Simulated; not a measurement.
# The substitutional impurity In_Sr in SrO (Fm-3m) at charge +1

One charge state (+1) of a substitutional impurity in SrO (Fm-3m), run in a cell of 54 host atoms with 1 Sr taken out and 1 In put in.

Program: an electronic-structure code. Level of theory: plane-wave PAW DFT, r2SCAN; relaxation and single points of a defect supercell at fixed charge in a uniform background. Results are calculated unless marked as measured.

### 1. Set-up

The cell holds 54 atoms: 26 Sr, 27 O and 1 In. Its edges and angles: a = 10.947 Å, b = 10.947 Å, c = 10.947 Å, α = 60.0°, β = 60.0°, γ = 60.0°. It derives from SrO (space group Fm-3m). Nearest the centre at fractional (0.500, 0.500, 0.500): In27 at 0.00 Å, O30 at 2.58 Å, O36 at 2.58 Å, O52 at 2.58 Å, O48 at 2.58 Å, O46 at 2.58 Å, O34 at 2.58 Å, Sr11 at 3.65 Å. The cell carries charge +1.

Screening for the image-charge correction: ε∞ = 3.86, ε0 = 21.43, computed on the host (DFPT, PBEsol, on the r2SCAN cell), and a cell off the functional's own equilibrium shifts the ionic part.

The cell's shortest repeat is 10.9 Å.

### 2. Geometry, r2SCAN

Random displacements of about 0.05 Å break the site symmetry at the start, so that the relaxation can reach a distorted minimum if there is one. Forces are taken at one point at (¼, ¼, ¼). The cell holds 1 electron fewer than the neutral one, with a uniform background that keeps it neutral on the whole.

The input, qp1.relax/input.yaml:

```yaml
crystal:
  lattice:
    - [0.0, 7.74040792, 7.74040792]
    - [7.74040792, 0.0, 7.74040792]
    - [7.74040792, 7.74040792, 0.0]
  atoms:
    - { symbol: Sr, position: [0.16666667, 0.16666667, 0.16666667] }
    - { symbol: O, position: [0.0, 0.0, 0.0] }
    - { symbol: Sr, position: [0.16666667, 0.16666667, 0.5] }
    - { symbol: O, position: [0.0, 0.0, 0.33333333] }
    - { symbol: Sr, position: [0.16666667, 0.16666667, 0.83333333] }
    - { symbol: O, position: [0.0, 0.0, 0.66666667] }
    - { symbol: Sr, position: [0.16666667, 0.5, 0.16666667] }
    - { symbol: O, position: [0.0, 0.33333333, 0.0] }
    - { symbol: Sr, position: [0.16666667, 0.5, 0.5] }
    - { symbol: O, position: [0.0, 0.33333333, 0.33333333] }
    - { symbol: Sr, position: [0.16666667, 0.5, 0.83333333] }
    - { symbol: O, position: [0.0, 0.33333333, 0.66666667] }
    - { symbol: Sr, position: [0.16666667, 0.83333333, 0.16666667] }
    - { symbol: O, position: [0.0, 0.66666667, 0.0] }
    - { symbol: Sr, position: [0.16666667, 0.83333333, 0.5] }
    - { symbol: O, position: [0.0, 0.66666667, 0.33333333] }
    - { symbol: Sr, position: [0.16666667, 0.83333333, 0.83333333] }
    - { symbol: O, position: [0.0, 0.66666667, 0.66666667] }
    - { symbol: Sr, position: [0.5, 0.16666667, 0.16666667] }
    - { symbol: O, position: [0.33333333, 0.0, 0.0] }
    - { symbol: Sr, position: [0.5, 0.16666667, 0.5] }
    - { symbol: O, position: [0.33333333, 0.0, 0.33333333] }
    - { symbol: Sr, position: [0.5, 0.16666667, 0.83333333] }
    - { symbol: O, position: [0.33333333, 0.0, 0.66666667] }
    - { symbol: Sr, position: [0.5, 0.5, 0.16666667] }
    - { symbol: O, position: [0.33333333, 0.33333333, 0.0] }
    - { symbol: In, position: [0.5, 0.5, 0.5] }
    - { symbol: O, position: [0.33333333, 0.33333333, 0.33333333] }
    - { symbol: Sr, position: [0.5, 0.5, 0.83333333] }
    - { symbol: O, position: [0.33333333, 0.33333333, 0.66666667] }
    - { symbol: Sr, position: [0.5, 0.83333333, 0.16666667] }
    - { symbol: O, position: [0.33333333, 0.66666667, 0.0] }
    - { symbol: Sr, position: [0.5, 0.83333333, 0.5] }
    - { symbol: O, position: [0.33333333, 0.66666667, 0.33333333] }
    - { symbol: Sr, position: [0.5, 0.83333333, 0.83333333] }
    - { symbol: O, position: [0.33333333, 0.66666667, 0.66666667] }
    - { symbol: Sr, position: [0.83333333, 0.16666667, 0.16666667] }
    - { symbol: O, position: [0.66666667, 0.0, 0.0] }
    - { symbol: Sr, position: [0.83333333, 0.16666667, 0.5] }
    - { symbol: O, position: [0.66666667, 0.0, 0.33333333] }
    - { symbol: Sr, position: [0.83333333, 0.16666667, 0.83333333] }
    - { symbol: O, position: [0.66666667, 0.0, 0.66666667] }
    - { symbol: Sr, position: [0.83333333, 0.5, 0.16666667] }
    - { symbol: O, position: [0.66666667, 0.33333333, 0.0] }
    - { symbol: Sr, position: [0.83333333, 0.5, 0.5] }
    - { symbol: O, position: [0.66666667, 0.33333333, 0.33333333] }
    - { symbol: Sr, position: [0.83333333, 0.5, 0.83333333] }
    - { symbol: O, position: [0.66666667, 0.33333333, 0.66666667] }
    - { symbol: Sr, position: [0.83333333, 0.83333333, 0.16666667] }
    - { symbol: O, position: [0.66666667, 0.66666667, 0.0] }
    - { symbol: Sr, position: [0.83333333, 0.83333333, 0.5] }
    - { symbol: O, position: [0.66666667, 0.66666667, 0.33333333] }
    - { symbol: Sr, position: [0.83333333, 0.83333333, 0.83333333] }
    - { symbol: O, position: [0.66666667, 0.66666667, 0.66666667] }
  host:
    repeats: [3, 3, 3]
    atoms:
      - { symbol: Sr, position: [0.5, 0.5, 0.5] }
      - { symbol: O, position: [0.0, 0.0, 0.0] }
total_charge: 1
basis:
  ecutwfc: 500
  xc_grid: 2
hamiltonian:
  xc: r2scan
  pseudopotentials: { kind: paw, paw: { folder: soft_1 } }
kpoints:
  mp_grid: { grid: [1, 1, 1], shift: [0.25, 0.25, 0.25] }
scf:
  occupations: { method: fixed }
  max_iter: 60
output:
  forces: true
  charged_corrections:
    epsilon: 3.86
    static_epsilon: 21.43
    defect_position: [0.5, 0.5, 0.5]
relax:
  f_tol: 0.02
  max_steps: 80
  random_displacement: { amplitude: 0.05, seed: 374 }
checkpoint:
  write: "../qp1.relax.run"
  compress: false
  write_wavefunctions: true
  write_every: 100000
```

Started as:

```bash
$ dft run input.yaml --threads 4 --pin off --max-ram 15073MiB --backend cpu --events-out ev --progress --plain --runs-dir out
```

Numbers of over 12 decimals in the logs are rounded to 6 here.

What it wrote:

```text
[... repeated set-up lines and file paths are left out, and long positions are rounded to six places ...]
Engine: dft, x86_64-unknown-linux-gnu
Pseudopotentials: kind: paw
Pseudopotential: Sr, paw, valence charge 10, recommended cutoff 500 eV (meta_gga), soft_1/Sr.paw
Pseudopotential: O, paw, valence charge 6, recommended cutoff 500 eV (meta_gga), soft_1/O.paw
Pseudopotential: In, paw, valence charge 13, recommended cutoff 500 eV (meta_gga), soft_1/In.paw
Functional definition: r2SCAN
  parameter k0 = 0.174
  parameter k1 = 0.065
  parameter a1 = 4.9479
  exchange = r2scan_x(k0 = k0, k1 = k1, a1 = a1)
  correlation = r2scan_c
Crystal: 54 atoms, lattice volume = 927.516 Å³
Basis set: ecut = 500 eV, 23505 PW (Γ), exchange–correlation on 160×160×160 points (8 copies of the dense FFT grid, shifted against one another)
Bands: 271, of which v1, the nominal top of the filled ones, is band 217 counted from 1 (216 counted from 0)
Symmetry: 1 space group operations
k-points: 1
Non-local potential: Sr, projectors of the file, l = 0: 3, l = 1: 2, l = 2: 2
Non-local potential: O, projectors of the file, l = 0: 2, l = 1: 2, l = 2: 1
Non-local potential: In, projectors of the file, l = 0: 2, l = 1: 2, l = 2: 2, l = 3: 1
PAW form: soft (Blöchl's): semilocal exchange-correlation on the pseudo side does not see the compensation charge
PAW frozen core: Sr, regenerated for the run's functional (the file was generated under x = pbe(κ = 0.804, μ = 0.219515), c = pbe(β = 0.066725))
PAW frozen core: O, regenerated for the run's functional (the file was generated under x = pbe(κ = 0.804, μ = 0.219515), c = pbe(β = 0.066725))
PAW frozen core: In, regenerated for the run's functional (the file was generated under x = pbe(κ = 0.804, μ = 0.219515), c = pbe(β = 0.066725))
PAW one-centre angular grid: Sr, 302 points (default); XC on 160 Gauss nodes
PAW one-centre angular grid: O, 302 points (default); XC on 160 Gauss nodes
PAW one-centre angular grid: In, 590 points (default); XC on 160 Gauss nodes
Initial density: superposition of atomic densities (chi_scale 0.1, normalization cell, long waves kept (reshape's long-wave potential 0.17 eV rms))
Initial wavefunctions: pseudopotential atomic-orbital guess
Functional: x = r2scan, c = r2scan; τ floored in thin density (d = 2e-4 eV/Å³)
SCF iter   1: F=—  HF=-113496.289944 eV  |F-HF|=—  |Δ(HF+E_count)|=         —  Δρ=7.24e-2  dr2=4.89e1  dr2_τ=1.95e0  ethr=3.10e-3  ⟨swp⟩=17.0  Hψ=1611  notcnv=0  defer=50
preconditioner: auto → Resta (q_TF=auto, 2.404 Å⁻¹)  ε∞=3.2  [insulator: Δε(μ)=2.704 eV  Ē_g=16.004 eV  n_scr=228 (ndim 8)  ℏωp=23.8 eV  f_vac=0.000  ε∞_Penn≈3.2]
SCF iter   2: F=—  HF=-113492.429697 eV  |F-HF|=—  |Δ(HF+E_count)|=    3.86e0  Δρ=3.01e-2  dr2=1.21e1  dr2_τ=1.18e0  ethr=3.10e-3  ⟨swp⟩=7.0  Hψ=555  notcnv=0  defer=50
SCF iter   3: F=—  HF=-113491.808624 eV  |F-HF|=—  |Δ(HF+E_count)|=   6.21e-1  Δρ=1.62e-2  dr2=2.62e0  dr2_τ=1.98e-1  ethr=2.78e-3  ⟨swp⟩=4.0  Hψ=380  notcnv=0  defer=50
SCF iter   4: F=—  HF=-113492.264834 eV  |F-HF|=—  |Δ(HF+E_count)|=   4.56e-1  Δρ=4.12e-3  dr2=1.32e-1  dr2_τ=1.03e-2  ethr=6.03e-4  ⟨swp⟩=5.0  Hψ=519  notcnv=0  defer=52
SCF iter   5: F=—  HF=-113492.314448 eV  |F-HF|=—  |Δ(HF+E_count)|=   4.96e-2  Δρ=2.41e-3  dr2=4.85e-2  dr2_τ=5.18e-3  ethr=3.05e-5  ⟨swp⟩=5.0  Hψ=420  notcnv=0  defer=52
SCF iter   6: F=—  HF=-113492.307521 eV  |F-HF|=—  |Δ(HF+E_count)|=   6.93e-3  Δρ=7.84e-4  dr2=4.91e-3  dr2_τ=5.61e-4  ethr=1.12e-5  ⟨swp⟩=4.0  Hψ=416  notcnv=0  defer=52
SCF iter   7: F=—  HF=-113492.309383 eV  |F-HF|=—  |Δ(HF+E_count)|=   1.86e-3  Δρ=2.08e-4  dr2=3.29e-4  dr2_τ=2.91e-5  ethr=1.13e-6  ⟨swp⟩=2.0  Hψ=460  notcnv=0  defer=52
SCF iter   8: F=—  HF=-113492.309495 eV  |F-HF|=—  |Δ(HF+E_count)|=   1.11e-4  Δρ=1.45e-4  dr2=1.54e-4  dr2_τ=1.94e-5  ethr=7.58e-8  ⟨swp⟩=2.0  Hψ=415  notcnv=0  defer=52
SCF iter   9: F=-113492.309474 eV  HF=-113492.309476 eV  |F-HF|=1.78e-6  |Δ(HF+E_count)|=   1.84e-5  Δρ=2.68e-5  dr2=5.11e-6  dr2_τ=6.16e-7  ethr=2.30e-9  ⟨swp⟩=4.0  Hψ=1171  notcnv=0
SCF 1 converged in 9 iterations: F = -113492.309474 eV  dr2 = 5.11e-6
  greatest PAW one-centre occupation: 0.989 electrons in one spin orbital (limit 2), on the Sr atom at site 8 (counted from 0), in its partial waves of l = 0
relax step   1: F+E_penalty+E_count = -113492.30947443 eV  Δ(F+E_penalty+E_count) = +0.000e0 eV  max|allowed force component| = 1.330e0 eV/Å  Δτ_max = 0.0000 Å  (9 SCF iters, dr2 threshold 1.00e-5 eV, accepted)
[... the SCF cycles and remarks between the steps are left out from here to the last step ...]
relax step   2: F+E_penalty+E_count = -113493.24470189 eV  Δ(F+E_penalty+E_count) = -9.352e-1 eV  max|allowed force component| = 7.980e-1 eV/Å  Δτ_max = 0.1949 Å  (7 SCF iters, dr2 threshold 1.00e-4 eV, accepted)
relax step   3: F+E_penalty+E_count = -113493.70110540 eV  Δ(F+E_penalty+E_count) = -4.564e-1 eV  max|allowed force component| = 1.432e-1 eV/Å  Δτ_max = 0.0936 Å  (7 SCF iters, dr2 threshold 3.98e-5 eV, accepted)
relax step   4: F+E_penalty+E_count = -113493.71318794 eV  Δ(F+E_penalty+E_count) = -1.208e-2 eV  max|allowed force component| = 2.213e-2 eV/Å  Δτ_max = 0.0190 Å  (6 SCF iters, dr2 threshold 1.28e-6 eV, accepted)
SCF iter   1: F=—  HF=-113493.710758 eV  |F-HF|=—  |Δ(HF+E_count)|=         —  Δρ=3.14e-4  dr2=6.14e-4  dr2_τ=8.91e-3  ethr=2.33e-6  ⟨swp⟩=6.0  Hψ=578  notcnv=0  defer=51
SCF iter   2: F=—  HF=-113493.712010 eV  |F-HF|=—  |Δ(HF+E_count)|=   1.25e-3  Δρ=1.51e-4  dr2=1.73e-4  dr2_τ=1.44e-5  ethr=1.42e-7  ⟨swp⟩=2.0  Hψ=510  notcnv=0  defer=51
SCF iter   3: F=—  HF=-113493.711984 eV  |F-HF|=—  |Δ(HF+E_count)|=   2.61e-5  Δρ=8.23e-5  dr2=5.18e-5  dr2_τ=7.66e-6  ethr=3.97e-8  ⟨swp⟩=2.0  Hψ=415  notcnv=0  defer=51
SCF iter   4: F=—  HF=-113493.713702 eV  |F-HF|=—  |Δ(HF+E_count)|=   1.72e-3  Δρ=2.12e-5  dr2=2.91e-6  dr2_τ=6.05e-7  ethr=1.19e-8  ⟨swp⟩=2.0  Hψ=415  notcnv=0  defer=50
SCF iter   5: F=—  HF=-113493.713704 eV  |F-HF|=—  |Δ(HF+E_count)|=   1.67e-6  Δρ=8.60e-6  dr2=4.94e-7  dr2_τ=5.32e-8  ethr=6.71e-10  ⟨swp⟩=2.0  Hψ=415  notcnv=0  defer=50
SCF iter   6: F=—  HF=-113493.713704 eV  |F-HF|=—  |Δ(HF+E_count)|=   2.98e-7  Δρ=4.63e-6  dr2=1.60e-7  dr2_τ=1.82e-8  ethr=2.30e-11  ⟨swp⟩=5.0  Hψ=998  notcnv=0
SCF iter   7: F=-113493.713704 eV  HF=-113493.713704 eV  |F-HF|=1.51e-9  |Δ(HF+E_count)|=   2.26e-8  Δρ=1.34e-6  dr2=8.82e-9  dr2_τ=1.30e-9  ethr=2.30e-11  ⟨swp⟩=5.0  Hψ=817  notcnv=0
SCF 5 converged in 7 iterations: F = -113493.713704 eV  dr2 = 8.82e-9
relax step   5: F+E_penalty+E_count = -113493.71370382 eV  Δ(F+E_penalty+E_count) = -5.159e-4 eV  max|allowed force component| = 2.119e-3 eV/Å  Δτ_max = 0.0065 Å  (7 SCF iters, accepted)
NSCF: frozen V_eff on 1 k-points
the band table was solved once a step of the walk had ended and its energy, with any forces and stress, was formed, with the checks that follow a solve (1421 applications of the Hamiltonian). They found nothing against the state; [...]
iter 1 solved again at ethr=2.05e-12 eV; its pass at ethr=3.10e-3 eV (dr2=8.90e-9 eV) is discarded
SCF iter   1: F=—  HF=-113493.713704 eV  |F-HF|=—  |Δ(HF+E_count)|=         —  Δρ=1.33e-6  dr2=8.80e-9  dr2_τ=1.30e-9  ethr=2.05e-12  ⟨swp⟩=2.0  Hψ=948  notcnv=0
SCF iter   2: F=-113493.713704 eV  HF=-113493.713704 eV  |F-HF|=1.60e-9  |Δ(HF+E_count)|=   2.42e-9  Δρ=6.92e-7  dr2=2.43e-9  dr2_τ=3.82e-10  ethr=2.03e-12  ⟨swp⟩=3.0  Hψ=656  notcnv=0
SCF 6 converged in 2 iterations: F = -113493.713704 eV  dr2 = 2.43e-9
NSCF: frozen V_eff on 1 k-points
the band table was solved once a step of the walk had ended and its energy, with any forces and stress, was formed, with the checks that follow a solve (958 applications of the Hamiltonian). They found nothing against the state; [...]
SCF converged after 2 iterations
Free energy (F): -113493.713704 eV
Harris-Foulkes:  -113493.713704 eV  (|F-HF|=1.60e-9)
Internal energy: -113493.713704 eV  (E = F + TS)
E sigma→0 (E₀):  -113493.713704 eV
Fermi energy:    7.459660 eV
--- Per-component energies (eV) ---
  E_band       = -1899.923172
  E_kinetic    = 10907.703285
  E_local      = -24660.702362  (includes V_loc(G=0)·N_el)
  E_nonlocal   = 7767.888995
  E_hartree    = 6817.209476
  E_xc         = -6378.053468
  E_vxc        = -7347.481917  (∫ρ·V_xc dr)
  E_paw        = -79186.414470  (= ΣΔE_a)
  E_vpaw       = -2625.117329  (= ΣTr[D̂ρ^β])
  E_aug_tail   = 0.007315  (compensation charges beyond the density's cutoff)
  E_vtau       = 423.359917  (kinetic-family band-sum trace: ∫τ·v_τ [+ j·A + Jᵃ·Aᵃ] dr)
  E_ewald      = -28757.658673
  E_core_change = -3.693802  (= ΣΔE_core)
  E_smearing   = -0.000000  (= −TS)
  E_closure    = 0.000000  (closes the sum)
  E_deformation_potential = 18.448172  (in the stress; not in F)
  Σ components = -113493.713704   (vs F -113493.713704, Δ=0.00e0)
--- Forces (eV/Å), atoms counted from 1 ---
  atom   1  Sr    -0.00050371    -0.00037804     0.00046147
  atom   2  O      0.00003043     0.00029451    -0.00016985
  [... 6 atoms left out ...]
  atom   9  Sr    -0.00008781    -0.00027377     0.00001119
  [... 1 atom left out ...]
  atom  11  Sr     0.00093157    -0.00033896    -0.00099456
  [... 3 atoms left out ...]
  atom  15  Sr     0.00053292    -0.00103722    -0.00006908
  [... 11 atoms left out ...]
  atom  27  In     0.00040861    -0.00026272    -0.00021909
  [... 2 atoms left out ...]
  atom  30  O     -0.00020249     0.00024990     0.00109162
  [... 3 atoms left out ...]
  atom  34  O      0.00058299     0.00220991    -0.00041759
  [... 1 atom left out ...]
  atom  36  O     -0.00156155     0.00090082     0.00045259
  [... 9 atoms left out ...]
  atom  46  O      0.00149326     0.00037553     0.00033330
  [... 1 atom left out ...]
  atom  48  O     -0.00043974    -0.00183213     0.00052213
  [... 3 atoms left out ...]
  atom  52  O     -0.00019921     0.00025015    -0.00118765
  [... 2 atoms left out ...]
  max |Σ_I F_I| component: 5.03e-3 eV/Å
--- Charged-cell corrections in eV (Makov–Payne, q = +1.000 e, ε = 21.430) ---
  F (periodic)     = -113493.713704  (uncorrected; the corrections below are reported, never added to it)
  E_corr1          = +0.099502  (monopole, q²α_M/2εL)
  F Makov-Payne    = -113493.614202  (F + E_corr1; no measured alignment; for a localised charge, not one spread in a band: unchecked)
  no potential alignment in this run, which stands beside a crystal: run the host's input off dft write-host-input, and read the two finished runs by dft place-levels (neither reads a slab, a wire or a sheet, whose cell leaves a vacuum)
--- Band table (eV) ---
  k-point 0: bands = ["-26.0302", "-25.9820", "-25.9799", "-25.9795", [... 263 left out ...] "15.4493", "15.4906", "15.6798", "15.6799"]
--- Relaxed structure (5 steps of the walk, 5 accepted, 0 SCFs on fresh bases) ---
  F+E_penalty+E_count = -113493.71370382 eV   max|allowed force component| = 2.119e-3 eV/Å
  atoms:
    - { symbol: Sr, position: [0.166464, 0.167473, 0.166825] }
    - { symbol: O, position: [-0.000515, 0.000453, -0.000184] }
    [... 6 atoms left out ...]
    - { symbol: Sr, position: [0.168054, 0.500425, 0.499764] }
    [... 1 atom left out ...]
    - { symbol: Sr, position: [0.168057, 0.500459, 0.831229] }
    [... 3 atoms left out ...]
    - { symbol: Sr, position: [0.168054, 0.831897, 0.499790] }
    [... 11 atoms left out ...]
    - { symbol: In, position: [0.499496, 0.500468, 0.499770] }
    [... 2 atoms left out ...]
    - { symbol: O, position: [0.348180, 0.349172, 0.651062] }
    [... 3 atoms left out ...]
    - { symbol: O, position: [0.348132, 0.651804, 0.348397] }
    [... 1 atom left out ...]
    - { symbol: O, position: [0.348165, 0.651806, 0.651116] }
    [... 9 atoms left out ...]
    - { symbol: O, position: [0.650781, 0.349134, 0.348460] }
    [... 1 atom left out ...]
    - { symbol: O, position: [0.650824, 0.349142, 0.651153] }
    [... 3 atoms left out ...]
    - { symbol: O, position: [0.650784, 0.651767, 0.348525] }
    [... 2 atoms left out ...]
```

Wall time 2.2 min (4 threads of Intel Xeon Platinum 8259CL at 2.50GHz (Skylake/Cascade Lake), shared host); peak memory 2.4 GiB.

Relaxation path:

```
step  energy less that of the first step (eV)  largest force component (eV/Å)
   1                                   0.0000                          1.3301
   2                                  -0.9352                          0.7980
   3                                  -1.3916                          0.1432
   4                                  -1.4037                          0.0221
   5                                  -1.4042                          0.0021
```

The atoms that moved most (Å, from the sites as typed, ahead of the random displacement, the mean shift of all atoms taken out):

```
atom      dx      dy      dz  length
 O30   0.000   0.000   0.238   0.238
 O52   0.000   0.000  -0.238   0.238
 O36  -0.237   0.000   0.000   0.237
 O46   0.237   0.000   0.000   0.237
 O48   0.000  -0.237   0.000   0.237
 O34   0.000   0.237   0.000   0.237
Sr11  -0.015   0.000   0.015   0.021
Sr15  -0.015   0.015   0.000   0.021
```

The largest force component ends at 0.0021 eV/Å, within the tolerance of 0.02 eV/Å. The energy fell by 1.40 eV, counted from the randomly displaced start.

Neighbours of In27 at the end:

```
atom  distance (Å)
 O52         2.342
 O30         2.342
 O46         2.343
 O36         2.343
 O48         2.343
 O34         2.343
Sr39         3.628
Sr43         3.628
Sr15         3.628
Sr29         3.628
Sr23         3.628
Sr11         3.628
Sr21         3.628
Sr25         3.628
Sr31         3.628
Sr33         3.628
```

(Continued in part 2 of 2.)

[Logs are printed without paths, hosts, clocks, repeated set-up lines and the standing remarks that a program may print on its own settings, such as how far it seeks lower states.]

[Hosts, paths, dates, database ids (printed as entryN), source tags and the programs' standing remarks are cut or masked in the printed files.]

[A defect's name tells the site on which it was built; relaxed atoms can leave that site.]

[For some hosts the program warned that the k-mesh of the response run may be too coarse for force constants and the static dielectric constant; such warnings are not shown here.]
